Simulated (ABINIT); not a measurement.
**Quasiparticle gap of CuCl (Nantokite) in ABINIT**

How does a plane-wave GW calculation on CuCl (Nantokite) run from the first input to the gap?

Program: ABINIT 10.8.3. Level of theory: PBE and many-body steps on it, plane waves. Results are calculated unless marked as measured.

The database entry behind the starting cell differs from later determinations by our own check (0.1 to 0.3 % short, probably kX units), so it need not match the best structure at ambient conditions.

In doubt: a PseudoDojo file used here is known to give poor structures and forces, which bears on pressures, cells, forces and phonons.

### Step 1. Set-up

The structure is cubic, space group F-43m (No. 216). Conventional cell: a = 5.406 Å, b = 5.406 Å, c = 5.406 Å, α = 90.00°, β = 90.00°, γ = 90.00°. Nearest to Cu lie 4 Cl at 2.34 Å. Cl has 4 Cu at 2.34 Å nearest. Farther neighbours and most contacts between anions are not listed.

As a file:

```cif
data_structure
_symmetry_space_group_name_H-M 'P 1'
_symmetry_Int_Tables_number 1
_cell_length_a 3.8224
_cell_length_b 3.8224
_cell_length_c 3.8224
_cell_angle_alpha 60.000
_cell_angle_beta 60.000
_cell_angle_gamma 60.000
_cell_volume 39.49
loop_
_atom_site_label
_atom_site_type_symbol
_atom_site_fract_x
_atom_site_fract_y
_atom_site_fract_z
_atom_site_occupancy
Cu1 Cu 0.00000 0.00000 0.00000 1
Cl2 Cl 0.25000 0.25000 0.25000 1
```

The cell and positions come from the Crystallography Open Database and are kept as given unless a step says otherwise.

### Step 2. Ground state

This step: ABINIT 10.8.3; DFT, PBE, plane waves, norm-conserving pseudopotentials.

The ground-state density comes first.

run.abi

```
acell 3*1.0 Angstrom
rprim 
  -0.000000000000 2.702850000000 2.702850000000
  2.702850000000 -0.000000000000 2.702850000000
  2.702850000000 2.702850000000 -0.000000000000
ntypat 2
znucl 29 17
natom 2
typat 1 2
xred 
  0.000000000000 0.000000000000 0.000000000000
  0.250000000000 0.250000000000 0.250000000000
pp_dirpath "pseudos"
pseudos "Cu.upf, Cl.upf"
ecut 42
ngkpt 6 6 6
nshiftk 1
shiftk 0 0 0
kptopt 1
chksymbreak 0
nband 18
occopt 1
tolvrs 1e-10
nstep 60
prtwf 0
optforces 0
optstress 0
indata_prefix "in"
outdata_prefix "out"
tmpdata_prefix "tmp"
```

Command:

```console
$ OMP_NUM_THREADS=1 mpirun -n 8 abinit run.abi > log
```

Numbers of over 12 decimals in the logs are rounded to 6 here.

Log:

```text
.Version 10.8.3 of ABINIT. v10.8.2 released Aug 2026.

 Symmetries : space group F-4 3 m (#216); Bravais cF (face-center cubic)
================================================================================
 Values of the parameters that define the memory need of the present run
     intxc =       0    ionmov =       0      iscf =       7    lmnmax =       6
     lnmax =       6     mgfft =      45  mpssoang =       3    mqgrid =    3001
     natom =       2  nloc_mem =       1    nspden =       1   nspinor =       1
    nsppol =       1      nsym =      24    n1xccc =    2501    ntypat =       2
    occopt =       1   xclevel =       2
-    mband =          18        mffmem =           1         mkmem =           2
       mpw =        3486          nfft =       91125          nkpt =          16
================================================================================
  Rough estimation (10% accuracy) of disk space for files :
================================================================================

--------------------------------------------------------------------------------
------------- Echo of variables that govern the present computation ------------
--------------------------------------------------------------------------------
 -outvars: echo values of preprocessed input variables --------
            acell      1.8897261259E+00  1.8897261259E+00  1.8897261259E+00 Bohr

      chksymbreak           0
             ecut      4.20000000E+01 Hartree
-          fftalg         312

              ixc     -101130
              kpt      0.00000000E+00  0.00000000E+00  0.00000000E+00
                       1.66666667E-01  0.00000000E+00  0.00000000E+00
                       3.33333333E-01  0.00000000E+00  0.00000000E+00
                       5.00000000E-01  0.00000000E+00  0.00000000E+00
                       1.66666667E-01  1.66666667E-01  0.00000000E+00
                       3.33333333E-01  1.66666667E-01  0.00000000E+00
                       5.00000000E-01  1.66666667E-01  0.00000000E+00
                      -3.33333333E-01  1.66666667E-01  0.00000000E+00
                      -1.66666667E-01  1.66666667E-01  0.00000000E+00
   [... 5 further rows ...]
                      -3.33333333E-01  3.33333333E-01  1.66666667E-01
                      -3.33333333E-01  5.00000000E-01  1.66666667E-01
         kptrlatt        6    0    0      0    6    0      0    0    6
          kptrlen      4.33398157E+01
P           mkmem           2
            natom           2
            nband          18
            ngfft          45      45      45
             nkpt          16
            nstep          60
             nsym          24
           ntypat           2
              occ      2.000000  2.000000  2.000000  2.000000  2.000000  2.000000
                       2.000000  2.000000  2.000000  2.000000  2.000000  2.000000
                       2.000000  0.000000  0.000000  0.000000  0.000000  0.000000
        optforces           0
        optstress           0
            prtwf           0
            rprim     -0.0000000000E+00  2.7028500000E+00  2.7028500000E+00
[...]
spgroup         216

           tolvrs      1.00000000E-10

             xred      0.0000000000E+00  0.0000000000E+00  0.0000000000E+00
[...]
znucl       29.00000   17.00000

================================================================================

 chkinp: Checking input parameters for consistency.

================================================================================
== DATASET  1 ==================================================================
-   mpi_nproc: 8, omp_nthreads: 1 (-1 if OMP is not activated)

--- !DatasetInfo
iteration_state: {dtset: 1, }
dimensions: {natom: 2, nkpt: 16, mband: 18, nsppol: 1, nspinor: 1, nspden: 1, mpw: 3486, }
cutoff_energies: {ecut:  42.0, pawecutdg:  -1.0, }
electrons: {nelect:   2.60000000E+01, charge:   0.00000000E+00, occopt:   1.00000000E+00, tsmear:   1.00000000E-02, }

 Real(R)+Recip(G) space primitive vectors, cartesian coordinates (Bohr,Bohr^-1):
 R(1)=  0.0000000  5.1076463  5.1076463  G(1)= -0.0978924  0.0978924  0.0978924
 R(2)=  5.1076463  0.0000000  5.1076463  G(2)=  0.0978924 -0.0978924  0.0978924
 R(3)=  5.1076463  5.1076463  0.0000000  G(3)=  0.0978924  0.0978924 -0.0978924
 Unit cell volume ucvol=  2.6649707E+02 bohr^3
 Angles (23,13,12)=  6.00000000E+01  6.00000000E+01  6.00000000E+01 degrees

 getcut: wavevector=  0.0000  0.0000  0.0000  ngfft=  45  45  45
         ecut(hartree)=     42.000   => boxcut(ratio)=   2.08798

--- Pseudopotential description ------------------------------------------------
- Cu Generated using ONCVPSP code by D. R. Hamann
- 29.00000  19.00000  171031                  znucl, zion, pspdat
12 -101130 2 -1 1492                          pspcod,pspxc,lmax,lloc,mmax
     nproj     2     2     2
  pspatm : epsatm=   21.66068635
         --- l  ekb(1:nproj) -->
[...]
pspatm: atomic psp has been read  and splines computed

- Cl Generated using ONCVPSP code by D. R. Hamann
- 17.00000   7.00000  171031                  znucl, zion, pspdat
12 -101130 2 -1 1028                          pspcod,pspxc,lmax,lloc,mmax
     nproj     2     2     2
  pspatm : epsatm=    9.12776517
         --- l  ekb(1:nproj) -->
[...]
2   -2.938609   -0.805455
 pspatm: atomic psp has been read  and splines computed

   8.00499739E+02                                ecore*ucvol(ha*bohr**3)
--------------------------------------------------------------------------------

_setup2: Arith. and geom. avg. npw (full set) are    3466.282    3466.259

================================================================================

--- !BeginCycle
iteration_state: {dtset: 1, }
solver: {iscf: 7, nstep: 60, nline: 4, wfoptalg: 0, }
tolerances: {tolvrs: 1.00E-10, }

     iter   Etot(hartree)      deltaE(h)  residm     vres2
 ETOT  1  -203.87286827091    -2.039E+02 3.086E-01 6.915E+03
 ETOT  2  -203.92873671875    -5.587E-02 2.587E-01 1.535E+04
 ETOT  3  -205.72974620030    -1.801E+00 1.786E-02 2.329E+03
 ETOT  4  -205.91108194530    -1.813E-01 2.005E-03 9.300E+02
 ETOT  5  -206.00622512568    -9.514E-02 1.565E-02 2.128E+02
 ETOT  6  -206.02973589061    -2.351E-02 9.535E-04 4.989E+01
 ETOT  7  -206.03329322348    -3.557E-03 3.154E-04 2.355E+01
 ETOT  8  -206.03686659539    -3.573E-03 7.268E-05 9.870E-02
 ETOT  9  -206.03672928123     1.373E-04 1.067E-05 9.924E-01
 ETOT 10  -206.03688190007    -1.526E-04 3.153E-06 8.213E-05
 ETOT 11  -206.03688200378    -1.037E-07 1.273E-06 5.101E-05
 ETOT 12  -206.03688201360    -9.815E-09 1.122E-07 2.320E-05
 ETOT 13  -206.03688201662    -3.018E-09 8.778E-08 4.376E-06
 ETOT 14  -206.03688201738    -7.626E-10 6.790E-09 2.339E-08
 ETOT 15  -206.03688201740    -1.938E-11 7.589E-09 7.406E-10
 ETOT 16  -206.03688201738     1.333E-11 6.613E-10 1.165E-11

 At SCF step   16       vres2   =  1.17E-11 < tolvrs=  1.00E-10 =>converged.

--- !ResultsGS
iteration_state: {dtset: 1, }
comment   : Summary of ground state results
lattice_vectors:
- [ -0.0000000,   5.1076463,   5.1076463, ]
- [  5.1076463,  -0.0000000,   5.1076463, ]
- [  5.1076463,   5.1076463,  -0.0000000, ]
lattice_lengths: [   7.22330,    7.22330,    7.22330, ]
lattice_angles: [ 60.000,  60.000,  60.000, ] # degrees, (23, 13, 12)
lattice_volume:   2.6649707E+02
convergence: {deltae:  1.333E-11, res2:  1.165E-11, residm:  6.613E-10, diffor:  0.000E+00, }
etotal    :  -2.06036882E+02
entropy   :   0.00000000E+00
fermie    :   1.64529028E-01
cartesian_stress_tensor: null
pressure_GPa: null
xred      :
- [  0.0000E+00,   0.0000E+00,   0.0000E+00, Cu]
- [  2.5000E-01,   2.5000E-01,   2.5000E-01, Cl]
cartesian_forces: null
force_length_stats: {min: null, max: null, mean: null, }

 Integrated electronic density in atomic spheres:
 ------------------------------------------------
 Atom  Sphere_radius  Integrated_density
    1        2.00000         17.37334584
    2        2.00000          5.07202208
================================================================================

 ----iterations are completed or convergence reached----

 Mean square residual over all n,k,spin=   56.238E-13; max=  66.131E-11
 reduced coordinates (array xred) for    2 atoms
       0.000000000000      0.000000000000      0.000000000000
       0.250000000000      0.250000000000      0.250000000000
 rms dE/dt=  0.0000E+00; max dE/dt=  0.0000E+00; dE/dt below (all hartree)
    1       0.000000000000      0.000000000000      0.000000000000
    2       0.000000000000      0.000000000000      0.000000000000

 cartesian coordinates (angstrom) at end:
    1      0.000000     0.000000     0.000000
    2      1.351425     1.351425     1.351425
 length scales=  1.889726125908  1.889726125908  1.889726125908 bohr
              =  1.000000000000  1.000000000000  1.000000000000 angstroms
 prteigrs : about to open file out_EIG
 Fermi (or HOMO) energy (hartree) =   0.16453   Average Vxc (hartree)=  -0.35642
 Eigenvalues (hartree) for nkpt=  16  k points:
 kpt#   1, nband= 18, wtk=  0.00463, kpt=  0.0000  0.0000  0.0000 (reduced coord)
  -3.91791   -2.35378   -2.35378   -2.35378   -0.46254   -0.01775   -0.01775   -0.01775
   0.10957    0.10957    0.16453    0.16453    0.16453    0.18413    0.40858    0.40858
   0.40858    0.58409
 prteigrs : prtvol=0 or 1, do not print more k-points.

--- !EnergyTerms
iteration_state     : {dtset: 1, }
comment             : Components of total free energy in Hartree
kinetic             :  9.32839703390818E+01
hartree             :  8.50145022473208E+01
xc                  : -2.78760114763328E+01
Ewald energy        : -1.02449754353973E+02
psp_core            :  3.00378444681728E+00
local_psp           : -2.25469411414558E+02
non_local_psp       : -3.15439618057403E+01
total_energy        : -2.06036882017384E+02
total_energy_eV     : -5.60654917749266E+03
band_energy         : -2.18463691064656E+01

== END DATASET(S) ==============================================================
================================================================================

 -outvars: echo values of variables after computation  --------
           etotal     -2.0603688202E+02
            nband          18
             nkpt          16
          spgroup         216
 [... the other variables as echoed above ...]

 Calculation completed.
```

It took 8.9 s on 8 MPI ranks of Arm Neoverse V2, shared host; peak memory 0.65 GiB; 71 s of CPU time.

This step gave:

- total energy: -5606.5492 eV
- gap: 0.5333 eV
- k of the valence top: 0, 0, 0
- k of the conduction bottom: 0, 0, 0
- least direct gap: 0.5333 eV

The gap is direct, at Γ.

[end of part 1 of 3]

[Paths, hosts, dates, memory and timing lines, banners, echoed tables and standing remarks are left out of the program output.]

[Logs are printed without paths, hosts, clocks, repeated set-up lines and the standing remarks that a program may print on its own settings, such as how far it seeks lower states.]

[Runs of the session that timed out or met a known fault of the program may be left out.]

[Hosts, paths, dates, database ids (printed as entryN), source tags and the programs' standing remarks are cut or masked in the printed files.]

[G0W0 gaps are taken among the corrected bands and points alone; a level outside them can change the order at an edge.]

[Where the unnamed code stands beside ABINIT at settings called matched, ABINIT's density can come from a denser mesh and the files from another edition; pairs whose starting gaps differed by over 0.03 eV were left out, so agreement reads better than it is.]
